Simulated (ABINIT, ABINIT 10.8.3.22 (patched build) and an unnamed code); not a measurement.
# CsBr (Pm-3m): Bethe-Salpeter spectra with ABINIT

Wanted: excitons and ε₂ of CsBr (Pm-3m), with cost.

Main program and level: ABINIT 10.8.3.22 (patched build) and the unnamed code; PBE and many-body steps on it, plane waves.

The database entry behind the starting cell differs from later determinations by our own check (0.1 to 0.3 % short, probably kX units), so it need not match the best structure at ambient conditions.

**1. Set-up**

Symmetry: Pm-3m, No. 221, cubic system. The conventional cell has a = 4.286 Å, b = 4.286 Å, c = 4.286 Å, α = 90.00°, β = 90.00°, γ = 90.00°. Nearest to Cs lie 8 Br at 3.71 Å. Nearest to Br lie 8 Cs at 3.71 Å. Farther neighbours and most contacts between anions are not listed.

The cell and positions come from the Crystallography Open Database and are kept as given unless a step says otherwise. Spin-orbit coupling is left out unless a step names it.

**2. Empty states on the mesh, 2×2×2 mesh, 50 bands**

This step: ABINIT 10.8.3.22 (patched build); DFT, PBE, plane waves, norm-conserving pseudopotentials.

The sums over transitions need many empty states on a uniform mesh; this step solves for them.

run.abi reads:

```
acell 3*1.0 Angstrom
rprim 
  4.286000000000 0.000000000000 0.000000000000
  0.000000000000 4.286000000000 0.000000000000
  0.000000000000 0.000000000000 4.286000000000
ntypat 2
znucl 55 35
natom 2
typat 1 2
xred 
  0.000000000000 0.000000000000 0.000000000000
  0.500000000000 0.500000000000 0.500000000000
pp_dirpath "pseudos"
pseudos "Cs.upf, Br.upf"
ecut 19
ngkpt 2 2 2
nshiftk 1
shiftk 0 0 0
kptopt 1
chksymbreak 0
iscf -2
irdden 1
istwfk *1
nband 50
nbdbuf 4
tolwfr 1e-09
nstep 60
prtvol 0
indata_prefix "in"
outdata_prefix "out"
tmpdata_prefix "tmp"
```

Command:

```sh
$ abinit run.abi > log
```

Numbers of over 12 decimals in the logs are rounded to 6 here.

What it wrote:

```text
.Version 10.8.3.22 of ABINIT. v10.8.2 released Aug 2026.

 Symmetries : space group Pm -3 m (#221); Bravais cP (primitive cubic)
[... echo of the input left out ...]
== DATASET  1 ==================================================================
-   mpi_nproc: 1, omp_nthreads: -1 (-1 if OMP is not activated)

--- !DatasetInfo
iteration_state: {dtset: 1, }
dimensions: {natom: 2, nkpt: 4, mband: 50, nsppol: 1, nspinor: 1, nspden: 1, mpw: 2176, }
cutoff_energies: {ecut:  19.0, pawecutdg:  -1.0, }
[...]
0.89083    0.92852    0.92852    1.04271    1.05320    1.05320    1.06505    1.06505
   1.06505    1.12026    1.19653    1.19653    1.19653    1.23776    1.23776    1.23776
   1.33050    1.33052
 prteigrs : prtvol=0 or 1, do not print more k-points.

== END DATASET(S) ==============================================================
================================================================================

 -outvars: echo values of variables after computation  --------
            nband          50
             nkpt           4
          spgroup         221
 [... the other variables as echoed above ...]

 Calculation completed.
```

Run time: 16 s. Hardware: 1 MPI rank of Arm Neoverse N1, shared host; peak memory 0.06 GiB.

This step gave:

```
gap                                                           : 4.527 eV
k of the valence top                                          : 0, 0, 0
k of the conduction bottom                                    : 0, 0, 0
least direct gap                                              : 4.527 eV
k points computed                                             : 4
lowest point of the top converged band, above the valence top : 29.24 eV
```

On this mesh the gap is 4.527 eV.

The density comes from a self-consistent run that is not shown.

**3. Screening, 2×2×2 mesh, 46 bands, screening to 98 eV**

The RPA dielectric matrix is built and inverted for each q.

This step: RPA screening on PBE, plane waves, norm-conserving pseudopotentials.

run.abi, as its differences from that of step 2:

```diff
@@ -20,10 +20,11 @@
 chksymbreak 0
-iscf -2
-irdden 1
 istwfk *1
-nband 50
-nbdbuf 4
-tolwfr 1e-09
-nstep 60
-prtvol 0
+occopt 1
+irdwfk 1
+optdriver 3
+nband 46
+ecuteps 3.6
+inclvkb 2
+awtr 1
+symchi 1
 indata_prefix "in"
```

Command:

```sh
$ abinit run.abi > log
```

What it wrote:

```text
.Version 10.8.3.22 of ABINIT. v10.8.2 released Aug 2026.

 Symmetries : space group Pm -3 m (#221); Bravais cP (primitive cubic)
[... echo of the input left out ...]
== DATASET  1 ==================================================================
-   mpi_nproc: 1, omp_nthreads: -1 (-1 if OMP is not activated)

--- !DatasetInfo
iteration_state: {dtset: 1, }
dimensions: {natom: 2, nkpt: 4, mband: 46, nsppol: 1, nspinor: 1, nspden: 1, mpw: 2176, }
cutoff_energies: {ecut:  19.0, pawecutdg:  -1.0, }
[...]
--------------------------------------------------------------------------------
[... chi0 elements left out ...]
 For q-point:  0.000010 0.000020 0.000030
  dielectric constant =   3.3747
  dielectric constant without local fields =   3.9706

  Average fulfillment of the sum rule on Im[epsilon] for q-point    1 :     62.31  [%]
[... wings left out ...]
  q-point number  2        q = ( 0.500000, 0.000000, 0.000000) [r.l.u.]
--------------------------------------------------------------------------------
[... chi0 elements left out ...]
  Average fulfillment of the sum rule on Im[epsilon] for q-point    2 :     77.89  [%]

 [... 2 further q-points ...]
```

Run time: 7.2 s. Hardware: 1 MPI rank; peak memory 0.11 GiB.

This step gave:

```
ε∞ with local fields, on this mesh, along the program's q direction : 3.375
the same without local fields                                       : 3.971
plasma frequency                                                    : 16.74 eV
plane waves in the screening matrix                                 : 171
```

Local fields lower ε∞ by 15 %. On a Γ-centred mesh this coarse the value itself is usually too large, while a short band sum pulls it down.

**4. Self-energy, 2×2×2 mesh, 46 bands, screening to 98 eV**

The self-energy is evaluated for the states that the input lists, and the levels follow from it, in one-shot runs by the linearised quasiparticle equation.

This step: G0W0 on PBE, plane waves, norm-conserving pseudopotentials.

run.abi, as its differences from that of step 3:

```diff
@@ -23,8 +23,15 @@
 irdwfk 1
-optdriver 3
+optdriver 4
 nband 46
+gwcalctyp 0
+ecutsigx 19
+symsigma 1
+nkptgw 1
+kptgw 
+  0.0000000000 0.0000000000 0.0000000000
+bdgw 
+  6 11
 ecuteps 3.6
-inclvkb 2
-awtr 1
-symchi 1
+irdscr 1
+ppmodel 1
 indata_prefix "in"
```

Command:

```sh
$ abinit run.abi > log
```

What it wrote:

```text
.Version 10.8.3.22 of ABINIT. v10.8.2 released Aug 2026.

 Symmetries : space group Pm -3 m (#221); Bravais cP (primitive cubic)
[... echo of the input left out ...]
== DATASET  1 ==================================================================
-   mpi_nproc: 1, omp_nthreads: -1 (-1 if OMP is not activated)

--- !DatasetInfo
iteration_state: {dtset: 1, }
dimensions: {natom: 2, nkpt: 4, mband: 46, nsppol: 1, nspinor: 1, nspden: 1, mpw: 2176, }
cutoff_energies: {ecut:  19.0, pawecutdg:  -1.0, }
[...]
9   5.892  -7.224  -3.143  -3.023   0.853  -0.172  -6.321   0.903   6.795
       10   6.295  -7.280  -3.266  -2.894   0.847  -0.181  -6.332   0.948   7.243
       11   6.295  -7.280  -3.266  -2.894   0.847  -0.181  -6.332   0.948   7.243

== END DATASET(S) ==============================================================
================================================================================

 -outvars: echo values of variables after computation  --------
           etotal      0.0000000000E+00
            nband          46
             nkpt           4
          spgroup         221
 [... the other variables as echoed above ...]

 Calculation completed.
```

Run time: 6.1 s. Hardware: 1 MPI rank; peak memory 0.12 GiB.

Numbers from this step:

```yaml
g0w0_gap_on_the_points_computed: 6.249 eV
starting_gap_on_the_mesh: 4.527 eV
k_of_the_valence_top: 0, 0, 0
k_of_the_conduction_bottom: 0, 0, 0
least_direct_g0w0_gap_on_the_computed_points: 6.249 eV
```

The gap on the mesh goes from 4.53 eV to 6.25 eV, a correction of +1.72 eV.

The gap opens by 1.722 eV; the next steps shift the empty bands rigidly by 1.722 eV.

**5. Excitons**

Optical absorption needs the electron-hole interaction, solved here in a basis of vertical transitions on the mesh.

This step: Bethe-Salpeter equation on PBE with a scissors shift, plane waves, norm-conserving pseudopotentials.

run.abi, as its differences from that of step 4:

```diff
@@ -23,15 +23,17 @@
 irdwfk 1
-optdriver 4
-nband 46
-gwcalctyp 0
-ecutsigx 19
-symsigma 1
-nkptgw 1
-kptgw 
-  0.0000000000 0.0000000000 0.0000000000
-bdgw 
-  6 11
+optdriver 99
+bs_calctype 1
+mbpt_sciss 1.722 eV
+bs_loband 6
+nband 14
+bs_exchange_term 1
+bs_coulomb_term 11
+bs_coupling 0
+bs_algorithm 1
+bs_freq_mesh 0 12 0.1 eV
+zcut 0.15 eV
 ecuteps 3.6
+ecutwfn 12
+inclvkb 2
 irdscr 1
-ppmodel 1
 indata_prefix "in"
```

Command:

```sh
$ abinit run.abi > log
```

What it wrote:

```text
.Version 10.8.3.22 of ABINIT. v10.8.2 released Aug 2026.

 Symmetries : space group Pm -3 m (#221); Bravais cP (primitive cubic)
[... echo of the input left out ...]
== DATASET  1 ==================================================================
-   mpi_nproc: 1, omp_nthreads: -1 (-1 if OMP is not activated)

--- !DatasetInfo
iteration_state: {dtset: 1, }
dimensions: {natom: 2, nkpt: 4, mband: 14, nsppol: 1, nspinor: 1, nspden: 1, mpw: 1064, }
cutoff_energies: {ecut:  12.0, pawecutdg:  -1.0, }
electrons: {nelect:   1.60000000E+01, charge:   0.00000000E+00, occopt:   1.00000000E+00, tsmear:   1.00000000E-02, }

 Exciton: Calculation of dielectric properties by solving the Bethe-Salpeter equation
 in frequency domain and reciprocal space on a transitions basis set.
 Based on a program developed by L. Reining, V. Olevano, F. Sottile,
 S. Albrecht, and G. Onida. Incorporated in ABINIT by M. Giantomassi.

.Using double precision arithmetic ; gwpc =  8

[... cell and pseudopotentials left out ...]
--------------------------------------------------------------------------------

 ==== K-mesh for the wavefunctions ====
 Number of points in the irreducible wedge :     4
[... list of points left out ...]
 Together with 48 symmetry operations and time-reversal symmetry
 yields     8 points in the full Brillouin Zone.

 ==== Q-mesh for the screening function ====
 Number of points in the irreducible wedge :     4
[... list of points left out ...]
 Together with 48 symmetry operations and time-reversal symmetry
 yields     8 points in the full Brillouin Zone.

 vcoul_init : cutoff-mode = AUXILIARY_FUNCTION
 q-points for optical limit:   1
     1)      0.000010    0.000020    0.000030
 setmesh: FFT mesh size selected  =    20x   20x   20
          total number of points  =         8000

 ==== Fundamental parameters for the solution of the Bethe-Salpeter equation: ====
 Algorithm: Direct diagonalization.
 Dimension of the v, W matrices,  npweps  = 171
 Cutoff for the wavefunctions,    npwwfn  = 1021
 Number of k-points in the IBZ,   nkibz   = 4
 Highest empty band included,     nband   = 14
 === Spin UP ===
 Number of resonant transitions          144
 Lowest occupied state                   6
 Highest occupied state                  8
 Lowest unoccupied state                 9
 Highest unoccupied state                14
 Minimum frequency [eV]           Emin    =   0.00
 Maximum frequency [eV]           Emax    =  12.00
 Frequency step [eV]              dE      =   0.10
 Lorentzian broadening [eV]       eta     =   0.15
 RPA L0 with KS energies and KS wavefunctions
 Scissors operator energy [eV] =          1.72
 Local fields effects (v term) included
 Excitonic effects (W term) included
 Full W_GG' included
 W is read from an external SCR file
 Resonant-only calculation (Hermitian case)

 Calculating epsilon_Macro(q-->0,w), along the following directions:
 q = (  1.289054  0.000000  0.000000) [r.l.u.]
 q = (  0.000000  1.289054  0.000000) [r.l.u.]
 q = (  0.000000  0.000000  1.289054) [r.l.u.]
 q = (  1.289054  0.000000  0.000000) [r.l.u.]
 q = (  0.000000  1.289054  0.000000) [r.l.u.]
 q = (  0.000000  0.000000  1.289054) [r.l.u.]
 Number of electrons calculated from density =   15.9983; Expected =   16.0000
 average of density, n =  0.030111
 r_s =    1.9940
 omega_plasma =   16.7385 [eV]

. Writing resonant excitonic Hamiltonian on file out_BSR; file size=   0.00 [Gb].
 Direct diagonalization of the resonant excitonic Hamiltonian, Matrix size= 144
. Using LAPACK sequential version.
 Excitonic eigenvalues in eV up to n=   32
   4.94132   4.94137   4.94137   5.40633   5.40633   5.40638   5.42823   5.42823
   5.42825   5.80102   5.80103   5.80315   6.01757   6.01765   6.01779   6.34314
   6.34314   6.34316   6.43149   6.43152   6.43184   6.58871   6.58894   6.58896
   6.63575   6.63604   6.63610   6.65490   6.65492   6.65497   6.71411   6.71419

 First excitonic eigenvalue=    4.94 [eV]
 Last  excitonic eigenvalue=   13.31 [eV]

 GW  direct gap       6.25  0.00 [eV]
 EXC direct gap       4.94  0.00 [eV]
 EXC binding energy   1.31  0.00 [eV]

 Excitonic eigenvalues up to the GW energy gap [eV]
  1 (  4.94  0.00)
  2 (  4.94  0.00)
  3 (  4.94  0.00)
  4 (  5.41  0.00)
  5 (  5.41  0.00)
  6 (  5.41  0.00)
[...]
13 (  6.02  0.00)
 14 (  6.02  0.00)
 15 (  6.02  0.00)

 Macroscopic dielectric function:
 omega [eV] <KS_RPA_nlf>  <GW_RPA_nlf>  <BSE>
   0.0000   2.9936   0.0000   2.5564   0.0000   2.9542   0.0000
   0.1000   2.9942   0.0017   2.5567   0.0008   2.9547   0.0016
   0.2000   2.9959   0.0035   2.5575   0.0015   2.9563   0.0033
   0.3000   2.9987   0.0052   2.5587   0.0023   2.9590   0.0049
   0.4000   3.0028   0.0070   2.5605   0.0031   2.9629   0.0066
   0.5000   3.0080   0.0088   2.5629   0.0039   2.9678   0.0083
   0.6000   3.0144   0.0106   2.5657   0.0047   2.9739   0.0100
   0.7000   3.0221   0.0125   2.5691   0.0055   2.9811   0.0118
   0.8000   3.0310   0.0144   2.5730   0.0063   2.9896   0.0136
   0.9000   3.0412   0.0164   2.5775   0.0071   2.9993   0.0155

 Writing KS-RPA macroscopic dielectric function without local fields to file: out_RPA_NLF_MDF
 Writing GW-RPA macroscopic dielectric function without local fields to file: out_GW_NLF_MDF
 Writing EXC Macroscopic dielectric function to file: out_EXC_MDF

== END DATASET(S) ==============================================================
================================================================================

 -outvars: echo values of variables after computation  --------
           etotal      0.0000000000E+00
            nband          14
             nkpt           4
          spgroup         221
 [... the other variables as echoed above ...]

 Calculation completed.
```

The job ended after 6 s (1 MPI rank; peak memory 0.07 GiB).

This step gave:

| Property | Result |
| --- | --- |
| direct gap of the transition levels | 6.249 eV |
| transitions in the window | 144 |
| first strong exciton (over a fiftieth of the strongest listed) | 4.941 eV |
| lowest state | 4.941 eV |
| binding of the lowest state below the direct gap | 1.308 eV |
| Coulomb term of one mesh cell | 1.414 eV |

The binding is 0.93 times the screened Coulomb term of one mesh cell (1.41 eV), so it is not shown settled.

The lowest state lies at 4.941 eV, 1.308 eV under the direct gap.

Lines within 3 meV are set at the lowest of them, and the highest group, which the list may cut short, is left out. Exciton lines, with heights relative to the strongest:

```
position (eV)  lines merged  oscillator strength, relative
        4.941             3                            100
        5.406             3                            0.0
        5.428             3                             22
        5.801             3                            0.0
        6.018             3                             34
```

Mean over the three Cartesian directions of q; broadening 0.15 eV; transition window only. Limits: finite bands, cutoff and mesh; no spin-orbit coupling; coarse k mesh; exciton not shown settled in the k mesh. The ε₂ by photon energy; read off at these points:

```
photon energy (eV)     BSE  no electron-hole interaction  Kohn-Sham, no shift
              0.00       0                             0                    0
              0.30  0.0049                        0.0023               0.0052
              0.60    0.01                        0.0047               0.0106
              1.00  0.0174                         0.008               0.0185
              1.30  0.0238                        0.0107               0.0252
              1.60  0.0312                        0.0136               0.0332
              1.90    0.04                        0.0168               0.0429
              2.30  0.0555                        0.0218               0.0602
              2.60  0.0714                        0.0263               0.0785
              2.90  0.0934                        0.0316                0.105
              3.20   0.126                        0.0381                0.146
              3.50   0.177                        0.0462                0.218
              3.90   0.313                        0.0608                0.467
              4.20   0.566                        0.0763                 1.24
              4.50    1.37                        0.0983                 6.02
              4.80    6.49                         0.132                 2.98
              4.90    11.3                         0.147                 3.40
              5.10    6.19                         0.188                 2.35
              5.50    3.36                         0.359                 8.04
              5.80    2.37                         0.781                 6.12
              6.00    5.06                          1.81                 4.42
              6.10    4.50                          3.24                 3.60
              6.40    6.71                          3.74                 1.12
              6.80    1.26                          2.44                0.864
              7.10   0.661                          4.65                 2.21
              7.40   0.682                          5.67                 2.74
              7.70    1.74                          4.67                 4.85
              8.00    2.09                          1.68                 6.34
              8.40    6.59                         0.801                 6.19
              8.50    6.59                         0.845                 4.39
              8.70    3.53                          1.30                 1.70
              8.90    5.37                          3.29                 1.43
              9.00    3.79                          3.94                 1.92
              9.30    1.12                          2.83                 1.61
              9.60    1.82                          7.77                0.506
             10.00   0.967                          4.57                0.445
             10.30   0.397                          2.86                 1.55
             10.60   0.385                          1.39                0.476
             10.90    1.24                          2.93                0.179
             11.30   0.469                         0.534               0.0949
             11.60   0.174                         0.387               0.0701
             11.90   0.102                         0.857               0.0554
```

[end of part 1 of 4]

[Paths, hosts, dates, memory and timing lines, banners, echoed tables and standing remarks are left out of the program output.]

[Logs are printed without paths, hosts, clocks, repeated set-up lines and the standing remarks that a program may print on its own settings, such as how far it seeks lower states.]

[Runs of the session that timed out or met a known fault of the program may be left out.]

[Hosts, paths, dates, database ids (printed as entryN), source tags and the programs' standing remarks are cut or masked in the printed files.]

[G0W0 gaps are taken among the corrected bands and points alone; a level outside them can change the order at an edge.]

[Where the unnamed code stands beside ABINIT at settings called matched, ABINIT's density can come from a denser mesh and the files from another edition; pairs whose starting gaps differed by over 0.03 eV were left out, so agreement reads better than it is.]
